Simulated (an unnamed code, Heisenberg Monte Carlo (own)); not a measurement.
**BaMn2Bi2: checking a spin model with pencil and paper**

Task: from a short table of exchange couplings for BaMn2Bi2, derive the molecular field and what follows from it.

Program: the unnamed code. Level of theory: PBEsol; plane-wave spin-polarised DFT, collinear, PAW, exchange couplings from one run's states; PAW set soft_1. Results are calculated unless marked as measured.

Experimental background.

For BaMn2Bi2, ThCr2Si2-type tetragonal (single crystal of about 100 mg), “Magnetic structure and spin excitations in BaMn2Bi2” (2013, arxiv:1310.7317) gives, by single-crystal neutron diffraction: ordering temperature (Neel temperature from (101) magnetic reflection) 387.2 ± 0.4 K.

In doubt: couplings from runs with rigid moments are approximate, which bears on exchange couplings and what follows from them.

## (1) The structure

The structure is tetragonal, space group I4/mmm (No. 139). The conventional cell has a = 4.493 Å, b = 4.493 Å, c = 14.556 Å, α = 90.00°, β = 90.00°, γ = 90.00°. Nearest to Ba lie 8 Bi at 3.72 Å. Nearest to Mn lie 4 Bi at 2.82 Å. Bi has 4 Mn at 2.82 Å and 4 Ba at 3.72 Å nearest. Farther neighbours are not listed.

## (2) The couplings

Input file input.yaml:

```yaml
crystal:
  lattice:
    - [-2.2462852742, 2.2462852742, 7.2781801451]
    - [2.2462852742, -2.2462852742, 7.2781801451]
    - [2.2462852742, 2.2462852742, -7.2781801451]
  atoms:
    - { symbol: Ba, position: [0.0, 0.0, 0.0] }
    - { symbol: Mn, position: [0.25, 0.75, 0.5], spin: 3.9 }
    - { symbol: Mn, position: [0.75, 0.25, 0.5], spin: -3.9 }
    - { symbol: Bi, position: [0.366788, 0.366788, 0.0] }
    - { symbol: Bi, position: [0.633212, 0.633212, 0.0] }
magnetization:
  spin_polarized: true
kpoints:
  mp_grid: { grid: [12, 12, 12] }
  band_path:
    path:
      - [0.0, 0.0, 0.0]
      - [0.0, 0.0, 0.5]
      - [0.25, 0.25, 0.25]
      - [0.0, 0.5, 0.0]
      - [0.0, 0.0, 0.0]
      - [0.5, 0.5, -0.5]
      - [0.2738135546, 0.7261864454, -0.2738135546]
    npoints: 11
hamiltonian:
  xc: pbesol
  pseudopotentials: { kind: paw, paw: { folder: soft_1 }, xc_functional: pbe }
scf:
  occupations: { method: fermi_dirac, width: 0.1 }
  lower_state_search: "off"
output:
  write_bands: true
  eigenstates:
    nscf_kmesh: { grid: [12, 12, 12] }
    top_band: c70
    exchange_couplings: { magnetic: [{ species: Mn }] }
checkpoint:
  read: ground.run
```

Command:

```console
dft run input.yaml --threads 4 --pin off --max-ram 8192MiB --backend cpu --events-out ev --progress --plain --runs-dir out
```

Numbers of over 12 decimals in the logs are rounded to 6 here.

Output:

```text
[...]
k-point 0 ↑: bands = [... 31 lower, 8.6286, 9.9265, 9.9265, 10.1733, 10.5618, 10.6878, 11.2817, 11.2976, ... 8 higher]
  k-point 1 ↑: bands = [... 31 lower, 8.5891, 9.5246, 9.6263, 10.1657, 10.7673, 10.7767, 11.2964, 11.4932, ... 8 higher]
  k-point 2 ↑: bands = [... 31 lower, 8.4358, 9.0294, 9.1714, 10.1424, 10.7986, 10.9649, 11.3145, 11.4725, ... 8 higher]
  k-point 162 ↓: bands = [... 31 lower, 8.7059, 8.7059, 9.9230, 9.9230, 10.3574, 10.4391, 11.2985, 11.4622, ... 8 higher]
[key lines of the parts left out:]
SCF converged after 3 iterations
Magnetization: 0.0000 μB (35.0000 up, 35.0000 down)
Free energy (F): -38089.838408 eV
Fermi energy:    10.248438 eV
```

The job ended after 5.7 min (4 threads of Arm Neoverse V2, shared host; peak memory 2.8 GiB; 23 min of CPU time).

No rotation is typed; constrained moments failed or did not fit here, and the run fell back to rigid ones.

This run about the antiferromagnetic state, at rigid moments, gave the couplings below. The convention is E = −Σ J_ij e_i·e_j over ordered pairs of unit vectors, so every pair counts twice and J > 0 favours parallel moments. The Mn atoms that carry the moments see the same couplings, so one of them stands for all; s is +1 for neighbours whose moment is parallel in this state and −1 for opposed ones.

```csv
distance (Å),neighbours z,s,J (meV)
3.18,4,-1,-35.1
4.49,4,+1,-9.09
6.35,4,+1,0.544
7.10,8,-1,0.887
7.28,2,-1,-3.39
```

Shells beyond 7.28 Å are left out: from this cut on the running sum stays, over the next shells, within 2.5 % of the sum out to 11.6 Å, so closeness to the program's value is partly built in; the exercise shows the formula.

## (3) Mean-field temperature

In mean field each spin sees h = 2 J₀ m along its own direction, with J₀ = Σ z s J (the 2 comes from counting each pair twice). For classical unit spins m = coth x − 1/x with x = h/k_BT, which is x/3 for small x, so order sets in at k_BT = 2 J₀/3.

| distance (Å) | z × s × J | term (meV) | running J₀ (meV) | 2 J₀/3k_B (K) |
| --- | --- | --- | --- | --- |
| 3.18 | 4 × (-1) × (-35.1) | 140 | 140 | 1086 |
| 4.49 | 4 × (+1) × (-9.09) | -36.4 | 104 | 805 |
| 6.35 | 4 × (+1) × (0.544) | 2.18 | 106 | 822 |
| 7.10 | 8 × (-1) × (0.887) | -7.10 | 99.1 | 767 |
| 7.28 | 2 × (-1) × (-3.39) | 6.78 | 106 | 819 |

With k_B = 0.08617 meV/K: T = 2 × 105.9 / (3 × 0.08617) = 819 K. The program, summing all shells, gives 831 K.

## (4) A check against total energies

The energy of a collinear order is −Σ z s J a spin, with the signs s of that order. Summed by program over every pair out to 11.6 Å, against the free energies of self-consistent runs at a smearing of 0.1 eV (meV a magnetic atom, above «antiferro +−»; q in fractions of the reciprocal vectors of the smallest cell):

| typed order | from the couplings | self-consistent | largest moment (μB) |
| --- | --- | --- | --- |
| antiferro q=(0,0,1/2) +−+− | 73.2 | 102 | 3.88 |
| antiferro q=(0,1/2,0) +−+− | 110 | 119 | 3.87 |
| ferro ++ | 275 | 239 | 3.87 |

## (5) Results

- J₀ from the table: 106 meV
- mean-field temperature by hand: 819 K
- mean-field temperature of the program: 831 K

What this shows: The table gives J₀ = 106 meV and a mean-field temperature of 819 K, 1.4 % from the program's value. Summed by distance, the neighbours at 3.18 Å support the order most, with 140 meV. The negative terms, 2 of 5, work against the order and lower J₀ by 43.5 meV together. The couplings miss the energies of the other orders by up to 28 %; leaving out the last 1 Å of pairs moves the sums by up to 2.01 meV. Fluctuations lower the estimate: 331 K by Tyablikov, 379 K by Monte Carlo (own code), smoothed heat-capacity peak and 417 K by its susceptibility peak, against 831 K in mean field.

What this leaves open: The temperatures are classical; quantum spins would order higher, so which level comes nearest to experiment can rest on a cancellation. On simple test lattices, Monte Carlo cells of this size put the heat-capacity peak about 5 % under the transition. In sibling runs with other settings (strain; 6 of 6 at rigid moments) the mean-field temperature, where this order stays the lowest by its couplings, runs from 698 to 900 K. This exercise is set only for crystals whose listed pairs give the program's mean-field value within 4 %, so that agreement is no test of the method. Temperatures are for classical spins of fixed length. Couplings at rigid moments can miss size and sign. The cell is a computed entry of a database, at its computed volume; whether it is the phase that this substance takes at low temperature was not checked, so the results belong to this structure alone. The program's own search for lower states was off in the run that this rests on.

Calculation against experiment:

```
                quantity  measured  mean field, by hand      Tyablikov  Monte Carlo (own code), smoothed heat-capacity peak  its susceptibility peak
ordering temperature (K)     387.2       819 (+111.6 %)  331 (-14.5 %)                                         379 (-2.1 %)             417 (+7.8 %)
```

Measured values from arxiv:1310.7317 (2013).

Verdict: For the ordering temperature, of the levels listed nearest comes Monte Carlo (own code), smoothed heat-capacity peak (-2.1 %) and farthest mean field, by hand (+111.6 %). No cell relaxation is part of this session.

[Logs and program files are shortened in this print: banners, set-up blocks, solver, clock and traceback lines can be left out without a mark of their own.]

[Logs are printed without paths, hosts, clocks, repeated set-up lines and the standing remarks that a program may print on its own settings, such as how far it seeks lower states.]

[Hosts, paths, dates, database ids (printed as entryN), source tags and the programs' standing remarks are cut or masked in the printed files.]

[Where a cell is said to come from a database of computed structures, the database is the Materials Project.]
